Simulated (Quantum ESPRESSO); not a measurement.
# Mg2Sn (Fm-3m): phonons by level of theory, part 2 of 3

How much do the vibrations of Mg2Sn (Fm-3m) move from one level of theory to another?

Quantum ESPRESSO 7.5; DFT LDA, scalar-relativistic, plane waves, PseudoDojo norm-conserving pseudopotentials.

So far. Step 2 (A first look): No gap opens on this mesh, so smearing is kept; the start stands at -1.4 GPa. Step 4 (Self-consistent run for the response): The cell stands at -0.015 GPa, close enough for phonons.

The database entry behind the starting cell differs from later determinations by our own check (about 0.4 % short), so it need not match the best structure at ambient conditions.

## Step 5: Zone-centre response

At q = 0 one unit cell holds all displacements; symmetry groups them into irreducible representations that are solved one by one. With smeared occupations no response to a homogeneous field can be asked.

Contents of ph.in:

```
phonons
 &inputph
    prefix='x',
    outdir='./tmp',
    fildyn='g.dyn',
    tr2_ph=1.0d-18,
    alpha_mix(1)=0.4,
    nmix_ph=8,
 /
0.000000000000 0.000000000000 0.000000000000
```

Started as:

```
OMP_NUM_THREADS=1 mpirun -n 4 ph.x -nk 4 -in ph.in > ph.out
```

Output:

```text
[banners, grids, parts of the stress and lines that vanish by symmetry left out]
[banner, memory and clock lines left out]
Program PHONON v.7.5

     ./tmp/x.save/

     IMPORTANT: XC functional enforced from input :
     Exchange-correlation= PW
                           (   1   4   0   0   0   0   0)
     Any further DFT definition will be discarded
     Please, verify this is what you really want

     G-vector sticks info

     Reading collected, re-writing distributed wavefunctions in ./tmp/

     Number and degeneracy of irreps per q-point
       N         xq(1)         xq(2)         xq(3)   N irreps
       1   0.000000000   0.000000000   0.000000000       3
        3   3   3

     Calculation of q =    0.0000000   0.0000000   0.0000000

     phonons

     bravais-lattice index     =            0
     lattice parameter (alat)  =       8.9080  a.u.
     unit-cell volume          =     499.8329 (a.u.)^3
     number of atoms/cell      =            3
     number of atomic types    =            2
     kinetic-energy cut-off    =      84.0000  Ry
     charge density cut-off    =     336.0000  Ry
     convergence threshold     =      1.0E-18
     beta                      =       0.4000
     number of iterations used =            8
     Exchange-correlation= PW
                           (   1   4   0   0   0   0   0)

     celldm(1)=    8.90799  celldm(2)=    0.00000  celldm(3)=    0.00000
     celldm(4)=    0.00000  celldm(5)=    0.00000  celldm(6)=    0.00000

     crystal axes: (cart. coord. in units of alat)
               a(1) = (  0.0000  0.7071  0.7071 )
               a(2) = (  0.7071  0.0000  0.7071 )
               a(3) = (  0.7071  0.7071  0.0000 )

     reciprocal axes: (cart. coord. in units 2 pi/alat)
               b(1) = ( -0.7071  0.7071  0.7071 )
               b(2) = (  0.7071 -0.7071  0.7071 )
               b(3) = (  0.7071  0.7071 -0.7071 )

     Atoms inside the unit cell:

     Cartesian axes

     site n.  atom      mass           positions (alat units)
        1  Mg     24.3050   tau(    1) = (    0.35355    0.35355    0.35355  )
        2  Mg     24.3050   tau(    2) = (    1.06066    1.06066    1.06066  )
        3  Sn    118.7100   tau(    3) = (    0.00000    0.00000    0.00000  )

     Computing dynamical matrix for
                    q = (   0.0000000   0.0000000   0.0000000 )

     49 Sym.Ops. (with q -> -q+G )

     G cutoff =  675.3664  (  51733 G-vectors)     FFT grid: ( 54, 54, 54)

     number of k points=    47  Marzari-Vanderbilt smearing, width (Ry)=  0.0200
                       cart. coord. in units 2pi/alat
        k(    1) = (   0.0000000   0.0000000   0.0000000), wk =   0.0020000
        k(    2) = (   0.0707107   0.0707107  -0.0707107), wk =   0.0160000
        k(    3) = (   0.1414214   0.1414214  -0.1414214), wk =   0.0160000
        [... further k-points left out ...]

     PseudoPot. # 1 for Mg read from file:
     ./pseudo/Mg.upf
     Pseudo is Norm-conserving, Zval = 10.0
     Using radial grid of 1510 points,  4 beta functions with:
                l(1) =   0
                l(2) =   0
                l(3) =   1
                l(4) =   1

     PseudoPot. # 2 for Sn read from file:
     ./pseudo/Sn.upf
     Pseudo is Norm-conserving + core correction, Zval = 14.0
     Using radial grid of 1608 points,  6 beta functions with:
                l(1) =   0
                l(2) =   0
                l(3) =   1
                l(4) =   1
                l(5) =   2
                l(6) =   2

     Mode symmetry, O_h (m-3m)  point group:

     Atomic displacements:
     There are    3 irreducible representations

     Representation     1      3 modes -  To be done

     Representation     2      3 modes -  To be done

     Representation     3      3 modes -  To be done

     Alpha used in Ewald sum =   2.8000

     Representation #   1 modes #   1   2   3

     Self-consistent Calculation
      iter #   1   av.it.:   7.5
      thresh= 1.000E-02 alpha_mix =  0.400 |ddv_scf|^2 =  7.756E-07
      iter #   2   av.it.:  12.6
      thresh= 8.807E-05 alpha_mix =  0.400 |ddv_scf|^2 =  8.877E-08
      iter #   3   av.it.:  13.0
      thresh= 2.980E-05 alpha_mix =  0.400 |ddv_scf|^2 =  2.339E-09
      iter #   4   av.it.:  13.8
      thresh= 4.837E-06 alpha_mix =  0.400 |ddv_scf|^2 =  7.536E-12
      iter #   5   av.it.:  13.2
      thresh= 2.745E-07 alpha_mix =  0.400 |ddv_scf|^2 =  1.341E-12
      iter #   6   av.it.:  13.9
      thresh= 1.158E-07 alpha_mix =  0.400 |ddv_scf|^2 =  1.880E-14
      iter #   7   av.it.:  14.1
      thresh= 1.371E-08 alpha_mix =  0.400 |ddv_scf|^2 =  5.472E-17
      iter #   8   av.it.:  13.4
      thresh= 7.397E-10 alpha_mix =  0.400 |ddv_scf|^2 =  1.461E-17
      iter #   9   av.it.:  14.5
      thresh= 3.822E-10 alpha_mix =  0.400 |ddv_scf|^2 =  1.744E-20

     End of self-consistent calculation

     Convergence has been achieved

     Representation #   2 modes #   4   5   6

     Self-consistent Calculation
      iter #   1   av.it.:   7.3
      thresh= 1.000E-02 alpha_mix =  0.400 |ddv_scf|^2 =  1.239E-06
      iter #   2   av.it.:  12.8
      thresh= 1.113E-04 alpha_mix =  0.400 |ddv_scf|^2 =  6.666E-09
      iter #   3   av.it.:  12.5
      thresh= 8.165E-06 alpha_mix =  0.400 |ddv_scf|^2 =  6.840E-10
      iter #   4   av.it.:  13.4
      thresh= 2.615E-06 alpha_mix =  0.400 |ddv_scf|^2 =  2.014E-12
      iter #   5   av.it.:  13.2
      thresh= 1.419E-07 alpha_mix =  0.400 |ddv_scf|^2 =  2.109E-13
[...]
End of self-consistent calculation

     Convergence has been achieved

     Representation #   3 modes #   7   8   9

     Self-consistent Calculation
[...]
iter #   3   av.it.:  13.3
      thresh= 2.759E-05 alpha_mix =  0.400 |ddv_scf|^2 =  1.039E-09
      iter #   4   av.it.:  13.6
      thresh= 3.223E-06 alpha_mix =  0.400 |ddv_scf|^2 =  1.172E-10
      iter #   5   av.it.:  14.1
      thresh= 1.083E-06 alpha_mix =  0.400 |ddv_scf|^2 =  6.331E-13
      iter #   6   av.it.:  13.7
      thresh= 7.957E-08 alpha_mix =  0.400 |ddv_scf|^2 =  5.197E-14
      iter #   7   av.it.:  13.9
      thresh= 2.280E-08 alpha_mix =  0.400 |ddv_scf|^2 =  4.208E-15
      iter #   8   av.it.:  13.8
      thresh= 6.487E-09 alpha_mix =  0.400 |ddv_scf|^2 =  2.583E-17
      iter #   9   av.it.:  14.3
      thresh= 5.083E-10 alpha_mix =  0.400 |ddv_scf|^2 =  6.783E-19

     End of self-consistent calculation

     Convergence has been achieved

     Number of q in the star =    1
     List of q in the star:
          1   0.000000000   0.000000000   0.000000000

     Diagonalizing the dynamical matrix

     q = (    0.000000000   0.000000000   0.000000000 )

 **************************************************************************
     freq (    1) =      -0.085844 [THz] =      -2.863441 [cm-1]
     freq (    2) =      -0.085844 [THz] =      -2.863441 [cm-1]
     freq (    3) =      -0.085844 [THz] =      -2.863441 [cm-1]
     freq (    4) =       5.862745 [THz] =     195.560126 [cm-1]
     freq (    5) =       5.862745 [THz] =     195.560126 [cm-1]
     freq (    6) =       5.862745 [THz] =     195.560126 [cm-1]
     freq (    7) =       6.607177 [THz] =     220.391713 [cm-1]
     freq (    8) =       6.607177 [THz] =     220.391713 [cm-1]
     freq (    9) =       6.607177 [THz] =     220.391713 [cm-1]
 **************************************************************************

     Mode symmetry, O_h (m-3m)  point group:

     freq (   1-   3) =         -2.9  [cm-1]   --> T_1u G_15  G_4- I
     freq (   4-   6) =        195.6  [cm-1]   --> T_1u G_15  G_4- I
     freq (   7-   9) =        220.4  [cm-1]   --> T_2g G_25' G_5+ R
```

Elapsed: 13 min, on 4 MPI ranks of Intel Xeon at 2.70GHz, shared host.

Numbers from this step:

```yaml
largest_acoustic_frequency_at_the_zone_centre_before_the_sum_rule: -2.86 cm⁻¹
highest_optical_zone_centre_mode_no_lo_to_term: 220.4 cm⁻¹
lowest_optical_zone_centre_mode: 195.6 cm⁻¹
```

The acoustic modes at Γ come out as far as 2.9 cm⁻¹ from zero, where they should vanish, a small numerical error.

## Step 6: Modes with the sum rule

A rigid shift of the crystal must cost nothing, but grids and finite bases break this; the acoustic sum rule is imposed before the matrix is diagonalised again.

Contents of dynmat.in:

```
 &input
    fildyn='g.dyn',
    asr='simple',
    fileig='dynmat.eig',
 /
```

Started as:

```
dynmat.x -in dynmat.in > dynmat.out
```

Output:

```text
[banner, memory and clock lines left out]
Program DYNMAT v.7.5

     Reading Dynamical Matrix from file g.dyn
     ...Force constants read
     ...epsilon and Z* not read (not found on file)
     A direction for q was not specified:TO-LO splitting will be absent

     Polarizability (A^3 units)
     multiply by 1.000000 for Clausius-Mossotti correction
         0.000000    0.000000    0.000000
         0.000000    0.000000    0.000000
         0.000000    0.000000    0.000000

     IR activities are in (D/A)^2/amu units

# mode   [cm-1]    [THz]      IR
    1     -0.00   -0.0000    0.0000
    2     -0.00   -0.0000    0.0000
    3      0.00    0.0000    0.0000
    4    195.63    5.8649    0.0000
    5    195.63    5.8649    0.0000
    6    195.63    5.8649    0.0000
    7    220.49    6.6100    0.0000
    8    220.49    6.6100    0.0000
    9    220.49    6.6100    0.0000

cm-1]
[end of the log left out, with the tail of the file of modes that dynmat.x writes under the same name]
```

Run time: 0.7 s. Hardware: 1 thread.

Numbers from this step:

| Property | Result |
| --- | --- |
| highest optical zone-centre mode (no LO-TO term) | 220.5 cm⁻¹ |

Unit eigenvectors of the mass-weighted matrix after the sum rule; no LO-TO term. Modes at Γ, with each element's share of the kinetic energy:

| mode | frequency (cm⁻¹) | symmetry | Mg % | Sn % |
| --- | --- | --- | --- | --- |
| 1 | 0.0 | acoustic | 29 | 71 |
| 2 | 0.0 | acoustic | 29 | 71 |
| 3 | 0.0 | acoustic | 29 | 71 |
| 4 | 195.6 | T1u | 71 | 29 |
| 5 | 195.6 | T1u | 71 | 29 |
| 6 | 195.6 | T1u | 71 | 29 |
| 7 | 220.5 | T2g | 100 | 0 |
| 8 | 220.5 | T2g | 100 | 0 |
| 9 | 220.5 | T2g | 100 | 0 |

Displacements in mode 5 (195.6 cm⁻¹), the largest set to 1:
```
Mg1  0.00  0.00  1.00
Mg2  0.00  0.00  1.00
Sn3  0.00  0.00 -0.41
```

Displacements in mode 7 (220.5 cm⁻¹), the largest set to 1:
```
Mg1 -0.25  0.79  1.00
Mg2  0.25 -0.79 -1.00
Sn3  0.00  0.00  0.00
```

The rule moves no optical mode by more than 0.2 cm⁻¹.

## Step 7: Relaxation, PBEsol, PseudoDojo NC

Each level has its own equilibrium cell, and frequencies belong to that cell.

The potential files change with the level, under the same file names as before.

This step: DFT PBEsol, scalar-relativistic, plane waves, PseudoDojo norm-conserving pseudopotentials (Quantum ESPRESSO 7.5).

Contents of relax.in:

```
 &control
    calculation='vc-relax',
    prefix='x',
    outdir='./tmp',
    pseudo_dir='./pseudo',
    tprnfor=.true.,
    tstress=.true.,
    forc_conv_thr=2.0d-05,
    etot_conv_thr=1.0d-07,
    nstep=40,
 /
 &system
    ibrav=0,
    nat=3,
    ntyp=2,
    ecutwfc=101,
    occupations='smearing',
    smearing='mv',
    degauss=0.02,
 /
 &electrons
    conv_thr=1.0d-11,
    mixing_beta=0.7,
    electron_maxstep=100,
 /
 &ions
 /
 &cell
    press_conv_thr=0.2,
 /
ATOMIC_SPECIES
 Mg     24.3050  Mg.upf
 Sn    118.7100  Sn.upf
CELL_PARAMETERS angstrom
     0.000000000    3.333236104    3.333236104
     3.333236104    0.000000000    3.333236104
     3.333236104    3.333236104    0.000000000
ATOMIC_POSITIONS crystal
 Mg     0.250000000   0.250000000   0.250000000
 Mg     0.750000000   0.750000000   0.750000000
 Sn     0.000000000   0.000000000   0.000000000
K_POINTS automatic
 10 10 10 0 0 0
```

Started as:

```
OMP_NUM_THREADS=1 mpirun -n 4 pw.x -nk 4 -in relax.in > relax.out
```

Output:

```text
[banners, grids, parts of the stress and lines that vanish by symmetry left out]
[banner, memory and clock lines left out]
Program PWSCF v.7.5

[...]
kinetic-energy cutoff     =     101.0000  Ry
     charge density cutoff     =     404.0000  Ry
     scf convergence threshold =      1.0E-11
[...]
energy convergence thresh.=      1.0E-07
     force convergence thresh. =      2.0E-05
     press convergence thresh. =      2.0E-01
     Exchange-correlation= PBESOL
                           (   1   4  10   8   0   0   0)
[...]
48 Sym. Ops., with inversion, found
[...]
number of k points=    47  Marzari-Vanderbilt smearing, width (Ry)=  0.0200
[...]
End of self-consistent calculation
[...]
the Fermi energy is     7.4177 ev
!    total energy              =    -394.52772934 Ry
[...]
press convergence thresh. =      2.0E-01
     Exchange-correlation= PBESOL
                           (   1   4  10   8   0   0   0)
[...]
48 Sym. Ops., with inversion, found
[...]
number of k points=    47  Marzari-Vanderbilt smearing, width (Ry)=  0.0200
[...]
c_bands:  1 eigenvalues not converged
[...]
End of self-consistent calculation
[...]
the Fermi energy is     7.0313 ev
!    total energy              =    -394.52882410 Ry
[...]
convergence has been achieved in  10 iterations
[...]
atom    1 type  1   force =     0.00000000   -0.00000000   -0.00000000
     atom    2 type  1   force =     0.00000000   -0.00000000   -0.00000000
     atom    3 type  2   force =     0.00000000   -0.00000000   -0.00000000
     Total force =     0.000000     Total SCF correction =     0.000000
[...]
total   stress  (Ry/bohr**3)                   (kbar)     P=        0.02
[...]
XML data file, charge density, pseudopotentials, collected wavefunctions
```

Elapsed: 3.7 min, on 4 MPI ranks; 15 min of CPU time.

Relaxation path:

| step | energy less that of the first step (eV) | largest force (eV/Å) | pressure (GPa) | volume (Å³) |
| --- | --- | --- | --- | --- |
| 1 | 0.0000 | 0.0000 | 1.75 | 74.07 |
| 2 | -0.0063 | 0.0000 | 1.30 | 74.73 |
| 3 | -0.0112 | 0.0000 | 0.83 | 75.46 |
| 4 | -0.0146 | 0.0000 | 0.17 | 76.57 |
| 5 | -0.0148 | 0.0000 | 0.01 | 76.86 |
| 6 | -0.0148 | 0.0000 | 0.00 | 76.87 |
| 7 | -0.0149 | 0.0000 | 0.00 | 76.87 |

| conventional cell, symmetrised | before | after | change |
| --- | --- | --- | --- |
| a (Å) | 6.666 | 6.749 | +1.2 % |
| b (Å) | 6.666 | 6.749 | +1.2 % |
| c (Å) | 6.666 | 6.749 | +1.2 % |
| volume (Å³/atom) | 24.69 | 25.62 | +3.8 % |

Final coordinates:

```
Mg Sn
1.0
     0.00000    3.37469    3.37469
     3.37469    0.00000    3.37469
     3.37469    3.37469    0.00000
Mg Sn
2 1
Direct
  0.25000 0.25000 0.25000
  0.75000 0.75000 0.75000
  0.00000 0.00000 0.00000
```

Read from the output:

| Property | Result |
| --- | --- |
| volume per atom | 25.62 Å³ |
| pressure | 0.002 GPa |

The volume changes by +3.8 % from the cell with which this run began.

## Step 8: Self-consistent run for the response, PBEsol, PseudoDojo NC

Contents of scf.in:

```
 &control
    calculation='scf',
    prefix='x',
    outdir='./tmp',
    pseudo_dir='./pseudo',
    tprnfor=.true.,
    tstress=.true.,
 /
 &system
    ibrav=0,
    nat=3,
    ntyp=2,
    ecutwfc=84.0,
    occupations='smearing',
    smearing='mv',
    degauss=0.02,
 /
 &electrons
    conv_thr=1.0d-12,
    mixing_beta=0.7,
    electron_maxstep=100,
 /
ATOMIC_SPECIES
 Mg     24.3050  Mg.upf
 Sn    118.7100  Sn.upf
CELL_PARAMETERS angstrom
     0.000000000    3.374687451    3.374687451
     3.374687451    0.000000000    3.374687451
     3.374687451    3.374687451    0.000000000
ATOMIC_POSITIONS crystal
 Mg     0.250000000   0.250000000   0.250000000
 Mg     0.750000000   0.750000000   0.750000000
 Sn     0.000000000   0.000000000   0.000000000
K_POINTS automatic
 10 10 10 0 0 0
```

Started as:

```
OMP_NUM_THREADS=1 mpirun -n 4 pw.x -nk 4 -in scf.in > scf.out
```

Output:

```text
[banners, grids, parts of the stress and lines that vanish by symmetry left out]
[banner, memory and clock lines left out]
Program PWSCF v.7.5

[...]
kinetic-energy cutoff     =      84.0000  Ry
     charge density cutoff     =     336.0000  Ry
     scf convergence threshold =      1.0E-12
[...]
Exchange-correlation= PBESOL
                           (   1   4  10   8   0   0   0)
[...]
48 Sym. Ops., with inversion, found
[...]
number of k points=    47  Marzari-Vanderbilt smearing, width (Ry)=  0.0200
[...]
End of self-consistent calculation
[...]
the Fermi energy is     7.0314 ev
!    total energy              =    -394.52872307 Ry
[...]
convergence has been achieved in   9 iterations
[...]
atom    1 type  1   force =     0.00000000    0.00000000    0.00000000
     atom    2 type  1   force =     0.00000000   -0.00000000   -0.00000000
     atom    3 type  2   force =     0.00000000    0.00000000   -0.00000000
     Total force =     0.000000     Total SCF correction =     0.000000
[...]
total   stress  (Ry/bohr**3)                   (kbar)     P=       -0.11
[...]
XML data file, charge density, pseudopotentials, collected wavefunctions
```

Run time: 30 s. Hardware: 4 MPI ranks.

This step gave:

```
pressure : -0.01100 GPa
```

## Step 9: Linear response at Γ, PBEsol, PseudoDojo NC

It starts from a fresh copy of the ground state of step 8.

ph.in is that of step 5.

Started as:

```
OMP_NUM_THREADS=1 mpirun -n 4 ph.x -nk 4 -in ph.in > ph.out
```

Output:

```text
[banners, grids, parts of the stress and lines that vanish by symmetry left out]
[banner, memory and clock lines left out]
Program PHONON v.7.5

[...]
Exchange-correlation= PBESOL
                           (   1   4  10   8   0   0   0)
[...]
kinetic-energy cut-off    =      84.0000  Ry
     charge density cut-off    =     336.0000  Ry
     convergence threshold     =      1.0E-18
[...]
Exchange-correlation= PBESOL
                           (   1   4  10   8   0   0   0)
[...]
q = (   0.0000000   0.0000000   0.0000000 )
     49 Sym.Ops. (with q -> -q+G )
     G cutoff =  692.2682  (  54097 G-vectors)     FFT grid: ( 54, 54, 54)
     number of k points=    47  Marzari-Vanderbilt smearing, width (Ry)=  0.0200
[...]
Mode symmetry, O_h (m-3m)  point group:
[...]
Representation #   1 modes #   1   2   3
[...]
End of self-consistent calculation
     Convergence has been achieved
     Representation #   2 modes #   4   5   6
[...]
End of self-consistent calculation
     Convergence has been achieved
     Representation #   3 modes #   7   8   9
[...]
End of self-consistent calculation
     Convergence has been achieved
[...]
q = (    0.000000000   0.000000000   0.000000000 )
[...]
freq (    1) =      -0.687149 [THz] =     -22.920813 [cm-1]
     freq (    2) =      -0.687149 [THz] =     -22.920813 [cm-1]
     freq (    3) =      -0.687149 [THz] =     -22.920813 [cm-1]
     freq (    4) =       5.616738 [THz] =     187.354201 [cm-1]
     freq (    5) =       5.616738 [THz] =     187.354201 [cm-1]
     freq (    6) =       5.616738 [THz] =     187.354201 [cm-1]
     freq (    7) =       6.354003 [THz] =     211.946714 [cm-1]
     freq (    8) =       6.354003 [THz] =     211.946714 [cm-1]
     freq (    9) =       6.354003 [THz] =     211.946714 [cm-1]
[...]
Mode symmetry, O_h (m-3m)  point group:
     freq (   1-   3) =        -22.9  [cm-1]   --> T_1u G_15  G_4- I
     freq (   4-   6) =        187.4  [cm-1]   --> T_1u G_15  G_4- I
     freq (   7-   9) =        211.9  [cm-1]   --> T_2g G_25' G_5+ R
```

Wall time 13 min (4 MPI ranks).

Read from the output:

```yaml
largest_acoustic_frequency_at_the_zone_centre_before_the_sum_rule: -22.92 cm⁻¹
highest_optical_zone_centre_mode_no_lo_to_term: 211.9 cm⁻¹
lowest_optical_zone_centre_mode: 187.3 cm⁻¹
```

The acoustic modes at Γ come out as far as 22.9 cm⁻¹ from zero, where they should vanish, a sizeable error of basis and grid or of the response kernel of this functional.

## Step 10: Modes with the sum rule, PBEsol, PseudoDojo NC

dynmat.in is that of step 6.

Started as:

```
dynmat.x -in dynmat.in > dynmat.out
```

Output:

```text
[banners, grids, parts of the stress and lines that vanish by symmetry left out]
[banner, memory and clock lines left out]
Program DYNMAT v.7.5

     Reading Dynamical Matrix from file g.dyn
     ...Force constants read
     ...epsilon and Z* not read (not found on file)
     A direction for q was not specified:TO-LO splitting will be absent

     Polarizability (A^3 units)
     multiply by 1.000000 for Clausius-Mossotti correction
         0.000000    0.000000    0.000000
         0.000000    0.000000    0.000000
         0.000000    0.000000    0.000000

     IR activities are in (D/A)^2/amu units

# mode   [cm-1]    [THz]      IR
    1     -0.00   -0.0000    0.0000
    2      0.00    0.0000    0.0000
[...]
8    215.67    6.4655    0.0000
    9    215.67    6.4655    0.0000

cm-1]
[end of the log left out, with the tail of the file of modes that dynmat.x writes under the same name]
```

Wall time 0.72 s (1 thread).

This step gave:

```
highest optical zone-centre mode (no LO-TO term) : 215.7 cm⁻¹
lowest optical zone-centre mode                  : 190.4 cm⁻¹
```

Unit eigenvectors of the mass-weighted matrix after the sum rule; no LO-TO term. Modes at Γ, with each element's share of the kinetic energy:

| mode | frequency (cm⁻¹) | symmetry | Mg % | Sn % |
| --- | --- | --- | --- | --- |
| 1 | 0.0 | acoustic | 29 | 71 |
| 2 | 0.0 | acoustic | 29 | 71 |
| 3 | 0.0 | acoustic | 29 | 71 |
| 4 | 190.4 | T1u | 71 | 29 |
| 5 | 190.4 | T1u | 71 | 29 |
| 6 | 190.4 | T1u | 71 | 29 |
| 7 | 215.7 | T2g | 100 | 0 |
| 8 | 215.7 | T2g | 100 | 0 |
| 9 | 215.7 | T2g | 100 | 0 |

With PBEsol and PseudoDojo NC the highest optical mode lies at 216 cm⁻¹, -2.2 % from the first level, in a cell 3.8 % larger.

[end of part 2 of 3]

[Host names and launcher messages were left out of these logs when they were recorded.]

[Logs are printed without paths, hosts, clocks, repeated set-up lines and the standing remarks that a program may print on its own settings, such as how far it seeks lower states.]

[Hosts, paths, dates, database ids (printed as entryN), source tags and the programs' standing remarks are cut or masked in the printed files.]
